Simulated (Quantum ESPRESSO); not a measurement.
# Bands by layer and vacuum level of monolayer AlClO, part 2 of 6

How far below the vacuum do the levels of monolayer AlClO lie, and where along the normal do they sit?

Quantum ESPRESSO 7.5; DFT, PBEsol, plane waves, ultrasoft GBRV pseudopotentials, scalar-relativistic.

So far, gap on the k-mesh (eV): step 2 (the crystal that the slab is cut from) 3.41.

## (3) Relaxing the atoms

System of this step: AlClO. The cell holds 6 atoms: 2 Cl, 2 Al and 2 O. Its edges and angles: a = 3.610 Å, b = 3.620 Å, c = 19.602 Å, α = 90.0°, β = 90.0°, γ = 90.0°. It derives from AlClO. How the cell was made: sheets cut from a layered crystal; 1 sheet. Regions: L1, 1 atom (1 Cl); L2, 2 atoms (1 O and 1 Al); L3, 2 atoms (1 Al and 1 O); rest, 1 atom (1 Cl). Vacuum lies along c.

Levels and vacuum steps follow bond lengths, so the atoms are relaxed first. A dispersion term is on.

File relax.in:

```
&control
  calculation = 'vc-relax'
  prefix = 'pes'
  outdir = './tmp'
  pseudo_dir = './pp'
  tprnfor = .true.
  nstep = 45
  forc_conv_thr = 0.00117
/
&system
  ibrav = 0
  nat = 6
  ntyp = 3
  ecutwfc = 40.0
  ecutrho = 200.0
  occupations = 'smearing'
  nbnd = 24
  smearing = 'fd'
  degauss = 0.00147
  vdw_corr = 'dft-d3'
  dftd3_version = 4
/
&electrons
  conv_thr = 3.6e-08
  mixing_beta = 0.3
  electron_maxstep = 120
  mixing_mode = 'local-TF'
/
&ions
/
&cell
  cell_dofree = '2Dxy'
/
ATOMIC_SPECIES
Cl 35.4500 cl_pbesol_v1.4.uspp.F.UPF
Al 26.9815 al_pbesol_v1.uspp.F.UPF
O 15.9990 o_pbesol_v1.2.uspp.F.UPF
CELL_PARAMETERS angstrom
 3.610000000 0.000000000 0.000000000
 0.000000000 3.620000000 0.000000000
 0.000000000 0.000000000 19.602000000
ATOMIC_POSITIONS crystal
Cl 0.500000000 0.500000000 0.617385981
Al 0.000000000 0.500000000 0.527390062
O 0.000000000 0.000000000 0.523477196
O 0.500000000 0.500000000 0.476522804
Al 0.500000000 0.000000000 0.472609938
Cl 0.000000000 0.000000000 0.382614019
K_POINTS automatic
6 6 1 0 0 0
```

Started as:

```
$ OMP_NUM_THREADS=1 mpirun -n 4 pw.x -nk 4 -in relax.in > relax.out
```

Log:

```text
[banner, memory and clock lines left out]
Program PWSCF v.7.5 starts

          URL

     Message from routine setup:
     using ibrav=0 with symmetry is DISCOURAGED, use correct ibrav instead

     G-vector sticks info

     bravais-lattice index     =            0
     lattice parameter (alat)  =       6.8219  a.u.
     unit-cell volume          =    1728.6726 (a.u.)^3
     number of atoms/cell      =            6
     number of atomic types    =            3
     number of electrons       =        32.00
     number of Kohn-Sham states=           24
     kinetic-energy cutoff     =      40.0000  Ry
     charge density cutoff     =     200.0000  Ry
     scf convergence threshold =      3.6E-08
     mixing beta               =       0.3000
     number of iterations used =            8  local-TF  mixing
     energy convergence thresh.=      1.0E-04
     force convergence thresh. =      1.2E-03
     press convergence thresh. =      5.0E-01
     Exchange-correlation= SLA  PW   PSX  PSC
                           (   1   4  10   8   0   0   0)
     nstep                     =           45

     celldm(1)=   6.821911  celldm(2)=   0.000000  celldm(3)=   0.000000
     celldm(4)=   0.000000  celldm(5)=   0.000000  celldm(6)=   0.000000

     crystal axes: (cart. coord. in units of alat)
               a(1) = (   1.000000   0.000000   0.000000 )
               a(2) = (   0.000000   1.002770   0.000000 )
               a(3) = (   0.000000   0.000000   5.429917 )

     reciprocal axes: (cart. coord. in units 2 pi/alat)
               b(1) = (  1.000000  0.000000  0.000000 )
               b(2) = (  0.000000  0.997238  0.000000 )
               b(3) = (  0.000000  0.000000  0.184165 )

     PseudoPot. # 1 for Cl read from file:
     ./pp/cl_pbesol_v1.4.uspp.F.UPF
     Pseudo is Ultrasoft + core correction, Zval =  7.0
     Generated by new atomic code, or converted to UPF format
     Using radial grid of  909 points,  6 beta functions with:
                l(1) =   0
                l(2) =   0
                l(3) =   1
                l(4) =   1
                l(5) =   2
                l(6) =   2
     Q(r) pseudized with  8 coefficients,  rinner =    1.300   1.300   1.300
                                                       1.300   1.300

     PseudoPot. # 2 for Al read from file:
     ./pp/al_pbesol_v1.uspp.F.UPF
     Pseudo is Ultrasoft + core correction, Zval =  3.0
     Generated by new atomic code, or converted to UPF format
     Using radial grid of  893 points,  3 beta functions with:
                l(1) =   0
                l(2) =   1
                l(3) =   2
     Q(r) pseudized with  8 coefficients,  rinner =    0.900   0.900   0.900
                                                       0.900   0.900

     PseudoPot. # 3 for O  read from file:
     ./pp/o_pbesol_v1.2.uspp.F.UPF
     Pseudo is Ultrasoft + core correction, Zval =  6.0
     Generated by new atomic code, or converted to UPF format
     Using radial grid of  737 points,  5 beta functions with:
                l(1) =   0
                l(2) =   0
                l(3) =   1
                l(4) =   1
                l(5) =   2
     Q(r) pseudized with  8 coefficients,  rinner =    0.900   0.900   0.900
                                                       0.900   0.900

     atomic species   valence    mass     pseudopotential
     Cl                7.00    35.45000     Cl( 1.00)
     Al                3.00    26.98150     Al( 1.00)
     O                 6.00    15.99900     O ( 1.00)

      8 Sym. Ops., with inversion, found ( 4 have fractional translation)

   Cartesian axes

     site n.     atom                  positions (alat units)
         1        Cl     tau(   1) = (   0.5000000   0.5013850   3.3523546  )
         2        Al     tau(   2) = (   0.0000000   0.5013850   2.8636842  )
         3        O      tau(   3) = (   0.0000000   0.0000000   2.8424377  )
         4        O      tau(   4) = (   0.5000000   0.5013850   2.5874792  )
         5        Al     tau(   5) = (   0.5000000   0.0000000   2.5662327  )
         6        Cl     tau(   6) = (   0.0000000   0.0000000   2.0775623  )

     DFT-D3 Dispersion Correction (3-body terms):
       Reference C6 values for interpolation:

         atom   Coordination number   C6
         O          0.000            31.01
         O          0.993            25.63
         O          1.989            20.74
         Al         0.000          1081.08
         Al         0.965           875.51
         Al         1.931           513.50
         Al         2.915           307.19
         Cl         0.000           184.69
         Cl         0.997           180.80

       Values used:

         atom   Coordination number  R0_AB[au]  C6      C8
         Cl         2.021            2.933    180.80   7543.50
         Al         9.175            3.789    307.19  29441.29
         O          3.862            2.345     20.74    418.58
         O          3.862            2.345     20.74    418.58
         Al         9.175            3.789    307.19  29441.29
         Cl         2.021            2.933    180.80   7543.50

         Molecular C6 ( Ry / a.u.^6 ) =      4905.04

     number of k points=    16  Fermi-Dirac smearing, width (Ry)=  0.0015
                       cart. coord. in units 2pi/alat
        k(    1) = (   0.0000000   0.0000000   0.0000000), wk =   0.0555556
        k(    2) = (   0.0000000   0.1662063   0.0000000), wk =   0.1111111
        k(    3) = (   0.0000000   0.3324125   0.0000000), wk =   0.1111111
        k(    4) = (   0.0000000  -0.4986188   0.0000000), wk =   0.0555556
        k(    5) = (   0.1666667   0.0000000   0.0000000), wk =   0.1111111
        k(    6) = (   0.1666667   0.1662063   0.0000000), wk =   0.2222222
        k(    7) = (   0.1666667   0.3324125   0.0000000), wk =   0.2222222
        k(    8) = (   0.1666667  -0.4986188   0.0000000), wk =   0.1111111
        k(    9) = (   0.3333333   0.0000000   0.0000000), wk =   0.1111111
        k(   10) = (   0.3333333   0.1662063   0.0000000), wk =   0.2222222
        k(   11) = (   0.3333333   0.3324125   0.0000000), wk =   0.2222222
        k(   12) = (   0.3333333  -0.4986188   0.0000000), wk =   0.1111111
        k(   13) = (  -0.5000000   0.0000000   0.0000000), wk =   0.0555556
        k(   14) = (  -0.5000000   0.1662063   0.0000000), wk =   0.1111111
        k(   15) = (  -0.5000000   0.3324125   0.0000000), wk =   0.1111111
        k(   16) = (  -0.5000000  -0.4986188   0.0000000), wk =   0.0555556

     Dense  grid:    82751 G-vectors     FFT dimensions: (  32,  32, 180)

[...]
ATOMIC_POSITIONS (crystal)
[...]
Al               0.5000000000        0.0000000000        0.4580221545
Cl               0.0000000000        0.0000000000        0.3727267460

     XML data file
     NEW-OLD atomic charge density approx. for the potential
     New effective cutoffs (rho, wfc):  264.43   53.37

[...]
per-process dynamical memory:   116.3 Mb

     Self-consistent Calculation

[...]
total energy              =    -145.00959668 Ry
     estimated scf accuracy    <       0.00000001 Ry

     iteration # 11     ecut=    40.00 Ry     beta= 0.30
[...]
total energy              =    -145.00959669 Ry
     estimated scf accuracy    <       0.00000002 Ry

     iteration # 12     ecut=    40.00 Ry     beta= 0.30
     Davidson diagonalization with overlap
     ethr =  3.83E-11,  avg # of iterations =  2.0

[...]
End of self-consistent calculation

[...]
k = 0.0000 0.1670 0.0000 (  7358 PWs)   bands (ev):

[...]
k = 0.0000 0.3340 0.0000 (  7376 PWs)   bands (ev):

[...]
k = 0.0000-0.5010 0.0000 (  7418 PWs)   bands (ev):

[...]
k = 0.1928 0.0000 0.0000 (  7364 PWs)   bands (ev):

[...]
k = 0.1928 0.1670 0.0000 (  7351 PWs)   bands (ev):

[...]
k = 0.1928 0.3340 0.0000 (  7385 PWs)   bands (ev):

[...]
k = 0.1928-0.5010 0.0000 (  7408 PWs)   bands (ev):

[...]
k = 0.3856 0.0000 0.0000 (  7378 PWs)   bands (ev):

[...]
k = 0.3856 0.1670 0.0000 (  7383 PWs)   bands (ev):

[...]
k = 0.3856 0.3340 0.0000 (  7416 PWs)   bands (ev):

[...]
k = 0.3856-0.5010 0.0000 (  7422 PWs)   bands (ev):

[...]
k =-0.5783 0.0000 0.0000 (  7402 PWs)   bands (ev):

[...]
k =-0.5783 0.1670 0.0000 (  7396 PWs)   bands (ev):

[...]
-6.4248  -6.4248  -5.1863  -5.1863  -4.1722  -4.1722  -3.4633  -3.4633
     3.7592   3.7592   6.1073   6.1073   7.1760   7.1760   7.7496   7.7496

          k =-0.5783 0.3340 0.0000 (  7426 PWs)   bands (ev):

   -20.5844 -20.5844 -16.1221 -16.1221  -9.8615  -9.8615  -7.4873  -7.4873
    -6.3299  -6.3299  -4.8485  -4.8485  -4.1849  -4.1849  -3.9059  -3.9059
     3.9353   3.9353   4.9338   4.9338   7.3797   7.3797   7.5180   7.5180

          k =-0.5783-0.5010 0.0000 (  7404 PWs)   bands (ev):

   -20.5297 -20.5297 -16.0761 -16.0761 -10.2454 -10.2454  -7.0013  -7.0013
    -6.6942  -6.6942  -4.8235  -4.8235  -4.1915  -4.1915  -3.9444  -3.9444
     4.1326   4.1326   4.4557   4.4557   7.2616   7.2616   7.3913   7.3913

     the Fermi energy is     0.3366 ev

!    total energy              =    -145.00959669 Ry
     estimated scf accuracy    <          2.5E-10 Ry
     smearing contrib. (-TS)   =       0.00000000 Ry
     internal energy E=F+TS    =    -145.00959669 Ry

     The total energy is F=E-TS. E is the sum of the following terms:
     one-electron contribution =    -965.43414171 Ry
     hartree contribution      =     491.75201026 Ry
     xc contribution           =     -42.21198881 Ry
     ewald contribution        =     370.94171052 Ry
     DFT-D3 Dispersion         =      -0.05718695 Ry

     convergence has been achieved in  12 iterations

[...]
Forces acting on atoms (cartesian axes, Ry/au):

     atom    1 type  1   force =     0.00000000    0.00000000    0.00248404
     atom    2 type  2   force =     0.00000000    0.00000000    0.00362681
     atom    3 type  3   force =     0.00000000    0.00000000    0.00284644
     atom    4 type  3   force =     0.00000000    0.00000000   -0.00284644
     atom    5 type  2   force =     0.00000000    0.00000000   -0.00362681
     atom    6 type  1   force =     0.00000000    0.00000000   -0.00248404

     Total force =     0.007406     Total SCF correction =     0.000035

     Computing stress (Cartesian axis) and pressure

     negative rho (up, down):  3.092E-02 0.000E+00
          total   stress  (Ry/bohr**3)                   (kbar)     P=        5.39
   0.00002884   0.00000000   0.00000000            4.24        0.00        0.00
   0.00000000   0.00005603   0.00000000            0.00        8.24        0.00
   0.00000000   0.00000000   0.00002495            0.00        0.00        3.67

     Energy error            =      2.4E-03 Ry
     Gradient error          =      3.6E-03 Ry/Bohr
     Cell gradient error     =      8.2E+00 kbar

     number of scf cycles    =   9
     number of bfgs steps    =   8

     enthalpy           old  =    -145.0071731058 Ry
     enthalpy           new  =    -145.0095966922 Ry

     CASE: enthalpy          _new < enthalpy          _old

     new trust radius        =       0.0138397511 bohr
     new conv_thr            =       0.0000000011 Ry

     new unit-cell volume =   1491.85185 a.u.^3 (   221.06964 Ang^3 )
     density =      1.17824 g/cm^3

CELL_PARAMETERS (angstrom)
   3.126625096   0.000000000   0.000000000
   0.000000000   3.607056132   0.000000000
   0.000000000   0.000000000  19.602000000

ATOMIC_POSITIONS (crystal)
Cl               0.5000000000        0.5000000000        0.6272627999
Al               0.0000000000        0.5000000000        0.5419917799
O                0.0000000000        0.0000000000        0.5197844711
O                0.5000000000        0.5000000000        0.4802155289
Al               0.5000000000        0.0000000000        0.4580082201
Cl               0.0000000000        0.0000000000        0.3727372001

     XML data file
     NEW-OLD atomic charge density approx. for the potential
     New effective cutoffs (rho, wfc):  263.50   53.18

     negative rho (up, down):  3.091E-02 0.000E+00

     per-process dynamical memory:   116.3 Mb

     Self-consistent Calculation

     iteration #  1     ecut=    40.00 Ry     beta= 0.30
     Davidson diagonalization with overlap
     ethr =  1.00E-06,  avg # of iterations =  3.0

     Threshold (ethr) on eigenvalues was too large:
     Diagonalizing with lowered threshold

     Davidson diagonalization with overlap
     ethr =  2.88E-08,  avg # of iterations =  2.0

     negative rho (up, down):  3.091E-02 0.000E+00

     total energy              =    -145.00976177 Ry
     estimated scf accuracy    <       0.00001005 Ry

     iteration #  2     ecut=    40.00 Ry     beta= 0.30
     Davidson diagonalization with overlap
     ethr =  3.14E-08,  avg # of iterations =  1.0

     negative rho (up, down):  3.093E-02 0.000E+00

     total energy              =    -145.00975930 Ry
     estimated scf accuracy    <       0.00000642 Ry

     iteration #  3     ecut=    40.00 Ry     beta= 0.30
     Davidson diagonalization with overlap
     ethr =  2.01E-08,  avg # of iterations =  2.0

     negative rho (up, down):  3.093E-02 0.000E+00

     total energy              =    -145.00975978 Ry
     estimated scf accuracy    <       0.00000091 Ry

     iteration #  4     ecut=    40.00 Ry     beta= 0.30
     Davidson diagonalization with overlap
     ethr =  2.85E-09,  avg # of iterations =  1.2

     negative rho (up, down):  3.094E-02 0.000E+00

     total energy              =    -145.00975971 Ry
     estimated scf accuracy    <       0.00000038 Ry

     iteration #  5     ecut=    40.00 Ry     beta= 0.30
     Davidson diagonalization with overlap
     ethr =  1.20E-09,  avg # of iterations =  2.0

     negative rho (up, down):  3.093E-02 0.000E+00

     total energy              =    -145.00975968 Ry
     estimated scf accuracy    <       0.00000020 Ry

     iteration #  6     ecut=    40.00 Ry     beta= 0.30
     Davidson diagonalization with overlap
     ethr =  6.31E-10,  avg # of iterations =  2.0

     negative rho (up, down):  3.093E-02 0.000E+00

     total energy              =    -145.00975971 Ry
     estimated scf accuracy    <
```

Run time: 4.5 min. Hardware: 4 MPI ranks of Intel Xeon Platinum 8488C (Sapphire Rapids), shared host.

The steps of the relaxation:

```tsv
step	energy less that of the first step (eV)	largest force (eV/Å)	volume (Å³)
1	0.0000	2.7327	256.16
2	-0.4413	2.3491	253.59
3	-0.8481	1.7132	250.23
4	-1.2322	0.8950	244.86
5	-1.4577	1.6886	236.36
6	-1.5960	1.4546	232.95
7	-1.7347	1.1006	229.29
8	-1.8651	0.5576	224.04
9	-1.8980	0.0932	220.41
10	-1.9002	0.0748	221.07
11	-1.9027	0.0110	221.87
12	-1.9029	0.0133	222.06
13	-1.9030	0.0150	222.10
14	-1.9030	0.0150	222.17
15	-1.9002	0.0149	222.17
```

```tsv
cell as run	before	after	change
a (Å)	3.610	3.127	-13.4 %
b (Å)	3.620	3.624	+0.1 %
```

The atoms that moved most (Å, along periodic axes as changes of fractional coordinates times the final cell, across vacuum about the mean position):

```tsv
atom	dx	dy	dz	length
Al5	0.000	0.000	-0.290	0.290
Al2	0.000	0.000	0.290	0.290
Cl1	0.000	0.000	0.202	0.202
Cl6	0.000	0.000	-0.202	0.202
O4	0.000	0.000	0.069	0.069
O3	0.000	0.000	-0.069	0.069
```

Numbers from this step:

| Property | Result |
| --- | --- |
| free energy | -1972.9583 eV |
| Fermi energy | 0.3119 eV |
| pressure | -0.024 GPa |
| gap on the k-mesh | 5.935 eV |

The relaxation ends with a largest force of 0.015 eV/Å.

[end of part 2 of 6]

[Logs are printed without paths, hosts, clocks, repeated set-up lines and the standing remarks that a program may print on its own settings, such as how far it seeks lower states.]

[Hosts, paths, dates, database ids (printed as entryN), source tags and the programs' standing remarks are cut or masked in the printed files.]

[Maps of the electrostatic potential energy from the unnamed code leave out the sawtooth potential of an applied field or a dipole correction, so their vacuum need not be flat; work functions include it.]
